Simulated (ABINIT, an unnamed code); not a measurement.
# How the form of the self-energy moves the gap of LiBr (Fm-3m), part 2 of 2

Wanted: the gap of LiBr (Fm-3m) under several approximations, with cost.

ABINIT 10.8.3; PBE and many-body steps on it, plane waves. Known limits of the many-body steps: not at the basis limit; no spin-orbit coupling.

So far. Step 5 (G0W0, Hybertsen-Louie plasmon pole): Against G0W0 in ABINIT (6×6×6 mesh, 313 bands, screening to 283 eV, Godby-Needs plasmon pole), the gap moves by +0.161 eV. Step 6 (G0W0, Engel-Farid plasmon pole): Against G0W0 in ABINIT (6×6×6 mesh, 313 bands, screening to 283 eV, Godby-Needs plasmon pole), the gap moves by +0.123 eV.

**7. One-shot Hartree-Fock**

This step: one-shot Hartree-Fock on PBE, plane waves, norm-conserving pseudopotentials.

run.abi

```
acell 3*1.0 Angstrom
rprim 
  0.000000000000 2.750650000000 2.750650000000
  2.750650000000 0.000000000000 2.750650000000
  2.750650000000 2.750650000000 0.000000000000
ntypat 2
znucl 3 35
natom 2
typat 1 2
xred 
  0.000000000000 0.000000000000 0.000000000000
  0.500000000000 0.500000000000 0.500000000000
pp_dirpath "pseudos"
pseudos "Li.upf, Br.upf"
ecut 33
ngkpt 6 6 6
nshiftk 1
shiftk 0 0 0
kptopt 1
chksymbreak 0
istwfk *1
occopt 1
irdwfk 1
optdriver 4
nband 9
gwcalctyp 5
ecutsigx 33
symsigma 1
nkptgw 1
kptgw 
  0.0000000000 0.0000000000 0.0000000000
bdgw 
  3 9
ixc_sigma 40
fftgw 31
indata_prefix "in"
outdata_prefix "out"
tmpdata_prefix "tmp"
```

Command:

```
> OMP_NUM_THREADS=1 mpirun -n 8 abinit run.abi > log
```

What it wrote:

```text
.Version 10.8.3 of ABINIT. v10.8.2 released Aug 2026.

 Symmetries : space group Fm -3 m (#225); Bravais cF (face-center cubic)
[... echo of the input left out ...]
== DATASET  1 ==================================================================
-   mpi_nproc: 8, omp_nthreads: 1 (-1 if OMP is not activated)

--- !DatasetInfo
iteration_state: {dtset: 1, }
dimensions: {natom: 2, nkpt: 16, mband: 9, nsppol: 1, nspinor: 1, nspden: 1, mpw: 2637, }
cutoff_energies: {ecut:  33.0, pawecutdg:  -1.0, }
[...]
7  11.140  -8.415  -3.746   0.000   1.000   0.000  -3.746   4.669  15.809
        8  11.140  -8.415  -3.746   0.000   1.000   0.000  -3.746   4.669  15.809
        9  11.140  -8.415  -3.746   0.000   1.000   0.000  -3.746   4.669  15.809

== END DATASET(S) ==============================================================
================================================================================

 -outvars: echo values of variables after computation  --------
           etotal      0.0000000000E+00
            nband           9
             nkpt          16
          spgroup         225
 [... the other variables as echoed above ...]

 Calculation completed.
```

Numbers from this step:

- quasiparticle gap on the points computed: 12.65 eV
- starting gap on the mesh: 4.938 eV
- k of the valence top: 0, 0, 0
- k of the conduction bottom: 0, 0, 0
- least direct quasiparticle gap on the computed points: 12.65 eV

Against G0W0 in ABINIT (6×6×6 mesh, 313 bands, screening to 283 eV, Godby-Needs plasmon pole), the gap moves by +5.495 eV.

**8. Screening, 6×6×6 mesh, 313 bands, screening to 283 eV**

This step: RPA screening on PBE, plane waves, norm-conserving pseudopotentials.

run.abi, as its differences from that of step 7:

```diff
@@ -23,14 +23,14 @@
 irdwfk 1
-optdriver 4
-nband 9
-gwcalctyp 5
-ecutsigx 33
-symsigma 1
-nkptgw 1
-kptgw 
-  0.0000000000 0.0000000000 0.0000000000
-bdgw 
-  3 9
-ixc_sigma 40
-fftgw 31
+optdriver 3
+nband 313
+ecuteps 10.4
+inclvkb 2
+awtr 1
+symchi 1
+gwcalctyp 2
+nfreqre 16
+freqremax 40 eV
+nfreqim 8
+spmeth 1
+nomegasf 120
 indata_prefix "in"
```

What it wrote:

```text
.Version 10.8.3 of ABINIT. v10.8.2 released Aug 2026.

 Symmetries : space group Fm -3 m (#225); Bravais cF (face-center cubic)
[... echo of the input left out ...]
== DATASET  1 ==================================================================
-   mpi_nproc: 8, omp_nthreads: 1 (-1 if OMP is not activated)

--- !DatasetInfo
iteration_state: {dtset: 1, }
dimensions: {natom: 2, nkpt: 16, mband: 313, nsppol: 1, nspinor: 1, nspden: 1, mpw: 2637, }
cutoff_energies: {ecut:  33.0, pawecutdg:  -1.0, }
electrons: {nelect:   1.00000000E+01, charge:   0.00000000E+00, occopt:   1.00000000E+00, tsmear:   1.00000000E-02, }

 SCREENING: Calculation of the susceptibility and dielectric matrices

 Based on a program developped by R.W. Godby, V. Olevano, G. Onida, and L. Reining.
 Incorporated in ABINIT by V. Olevano, G.-M. Rignanese, and M. Torrent.
.Using double precision arithmetic ; gwpc =  8

[... cell and pseudopotentials left out ...]
--------------------------------------------------------------------------------

 ==== K-mesh for the wavefunctions ====
 Number of points in the irreducible wedge :    16
[... list of points left out ...]
 Together with 48 symmetry operations and time-reversal symmetry
 yields   216 points in the full Brillouin Zone.

 ==== Q-mesh for the screening function ====
 Number of points in the irreducible wedge :    16
[... list of points left out ...]
 Together with 48 symmetry operations and time-reversal symmetry
 yields   216 points in the full Brillouin Zone.

 setmesh: FFT mesh size selected  =    30x   30x   30
          total number of points  =        27000

 vcoul_init : cutoff-mode = AUXILIARY_FUNCTION
 q-points for optical limit:   1
     1)      0.000010    0.000020    0.000030

- screening: taking advantage of time-reversal symmetry
- Maximum band index for partially occupied states nbvw = 5
- Remaining bands to be divided among processors   nbcw = 308
- Number of bands treated by each node ~38

 Number of electrons calculated from density =   10.0000; Expected =   10.0000
 average of density, n =  0.035601
 r_s =    1.8857
 omega_plasma =   18.2008 [eV]

 calculating chi0 at frequencies [eV] :
  1    0.000000E+00    0.000000E+00
  2    2.666667E+00    0.000000E+00
  3    5.333333E+00    0.000000E+00
[...]
23    0.000000E+00    4.635414E+01
 24    0.000000E+00    6.526714E+01

--------------------------------------------------------------------------------
  q-point number  1        q = ( 0.000000, 0.000000, 0.000000) [r.l.u.]
--------------------------------------------------------------------------------
[... chi0 elements left out ...]
  [... further frequencies ...]

 No. of calculated frequencies >  15, stop printing
 For q-point:  0.000010 0.000020 0.000030
  dielectric constant =   3.2231
  dielectric constant without local fields =   3.8410

  Average fulfillment of the sum rule on Im[epsilon] for q-point    1 :     98.47  [%]
[... wings left out ...]
  q-point number  2        q = ( 0.166667, 0.000000, 0.000000) [r.l.u.]
--------------------------------------------------------------------------------
[... chi0 elements left out ...]
  [... further frequencies ...]

 No. of calculated frequencies >  15, stop printing
  Average fulfillment of the sum rule on Im[epsilon] for q-point    2 :    102.66  [%]

 [... 14 further q-points ...]
```

Numbers from this step:

```yaml
eps_infinity_with_local_fields_on_this_mesh_along_the_program_s_q_direction: 3.223
the_same_without_local_fields: 3.841
plasma_frequency: 18.20 eV
plane_waves_in_the_screening_matrix: 459
```

**9. G0W0, contour deformation**

This step: G0W0 on PBE, plane waves, norm-conserving pseudopotentials.

run.abi, as its differences from that of step 8:

```diff
@@ -23,14 +23,15 @@
 irdwfk 1
-optdriver 3
+optdriver 4
 nband 313
+gwcalctyp 2
+ecutsigx 33
+symsigma 1
+nkptgw 1
+kptgw 
+  0.0000000000 0.0000000000 0.0000000000
+bdgw 
+  3 9
 ecuteps 10.4
-inclvkb 2
-awtr 1
-symchi 1
-gwcalctyp 2
-nfreqre 16
-freqremax 40 eV
-nfreqim 8
-spmeth 1
-nomegasf 120
+irdscr 1
+gwmem 01
 indata_prefix "in"
```

What it wrote:

```text
.Version 10.8.3 of ABINIT. v10.8.2 released Aug 2026.

 Symmetries : space group Fm -3 m (#225); Bravais cF (face-center cubic)
[... echo of the input left out ...]
== DATASET  1 ==================================================================
-   mpi_nproc: 8, omp_nthreads: 1 (-1 if OMP is not activated)

--- !DatasetInfo
iteration_state: {dtset: 1, }
dimensions: {natom: 2, nkpt: 16, mband: 313, nsppol: 1, nspinor: 1, nspden: 1, mpw: 2637, }
cutoff_energies: {ecut:  33.0, pawecutdg:  -1.0, }
[...]
4   0.621 -13.197 -16.770   1.543   0.791  -0.264 -14.802  -1.606  -0.984
[...]
9  11.140  -8.415  -3.746  -3.802   0.813  -0.229  -7.709   0.705  11.845
        9   0.000   0.000   0.000  -0.006   0.000   0.000  -0.004  -0.004  -0.004

== END DATASET(S) ==============================================================
================================================================================

 -outvars: echo values of variables after computation  --------
           etotal      0.0000000000E+00
            nband         313
             nkpt          16
          spgroup         225
 [... the other variables as echoed above ...]

 Calculation completed.
```

Numbers from this step:

```
G0W0 gap on the points computed              : 7.103 eV
starting gap on the mesh                     : 4.938 eV
k of the valence top                         : 0, 0, 0
k of the conduction bottom                   : 0, 0, 0
least direct G0W0 gap on the computed points : 7.103 eV
```

Against G0W0 in ABINIT (6×6×6 mesh, 313 bands, screening to 283 eV, Godby-Needs plasmon pole), the gap moves by −0.050 eV.

**10. Side by side**

| run | mesh | bands | screening cutoff (eV) | DFT gap (eV) | gap on the mesh (eV) | direct (eV) | ε∞ used |
| --- | --- | --- | --- | --- | --- | --- | --- |
| G0W0, Godby-Needs plasmon pole | 6×6×6 | 313 | 283 | 4.938 | 7.153 | 7.153 | 3.17 |
| G0W0, Hybertsen-Louie plasmon pole | 6×6×6 | 313 | 283 | 4.938 | 7.314 | 7.314 | 3.17 |
| G0W0, Engel-Farid plasmon pole | 6×6×6 | 313 | 283 | 4.938 | 7.276 | 7.276 | 3.17 |
| one-shot Hartree-Fock | 6×6×6 | - | - | 4.938 | 12.648 | 12.648 | - |
| G0W0, contour deformation | 6×6×6 | 313 | 283 | 4.938 | 7.103 | 7.103 | 3.22 |

**11. What came out**

```
G0W0, Godby-Needs plasmon pole     : 7.153 eV
G0W0, Hybertsen-Louie plasmon pole : 7.314 eV
G0W0, Engel-Farid plasmon pole     : 7.276 eV
one-shot Hartree-Fock              : 12.648 eV
G0W0, contour deformation          : 7.103 eV
known limits                       : not at the basis limit; no spin-orbit coupling
```

G0W0, Hybertsen-Louie plasmon pole: +0.161 eV against G0W0, Godby-Needs plasmon pole. G0W0, Engel-Farid plasmon pole: +0.123 eV against G0W0, Godby-Needs plasmon pole. One-shot Hartree-Fock: +5.495 eV against G0W0, Godby-Needs plasmon pole. G0W0, contour deformation: −0.050 eV against G0W0, Godby-Needs plasmon pole. Bare exchange alone opens the gap to 12.65 eV; against G0W0, correlation takes back 5.50 eV. Bands and cutoff are finite, so the gap is not at the basis limit. The miss can reach some tenths of an eV and take either sign; the mesh is an error of its own. In the G0W0 runs levels were corrected at 1 k point alone, so a gap called «on the mesh» is the least over those, and an edge elsewhere would be missed. The many-body steps are scalar-relativistic: spin-orbit coupling is not in them.

[Paths, hosts, dates, memory and timing lines, banners, echoed tables and standing remarks are left out of the program output.]

[Logs are printed without paths, hosts, clocks, repeated set-up lines and the standing remarks that a program may print on its own settings, such as how far it seeks lower states.]

[Runs of the session that timed out or met a known fault of the program may be left out.]

[Hosts, paths, dates, database ids (printed as entryN), source tags and the programs' standing remarks are cut or masked in the printed files.]

[G0W0 gaps are taken among the corrected bands and points alone; a level outside them can change the order at an edge.]

[Where the unnamed code stands beside ABINIT at settings called matched, ABINIT's density can come from a denser mesh and the files from another edition; pairs whose starting gaps differed by over 0.03 eV were left out, so agreement reads better than it is.]
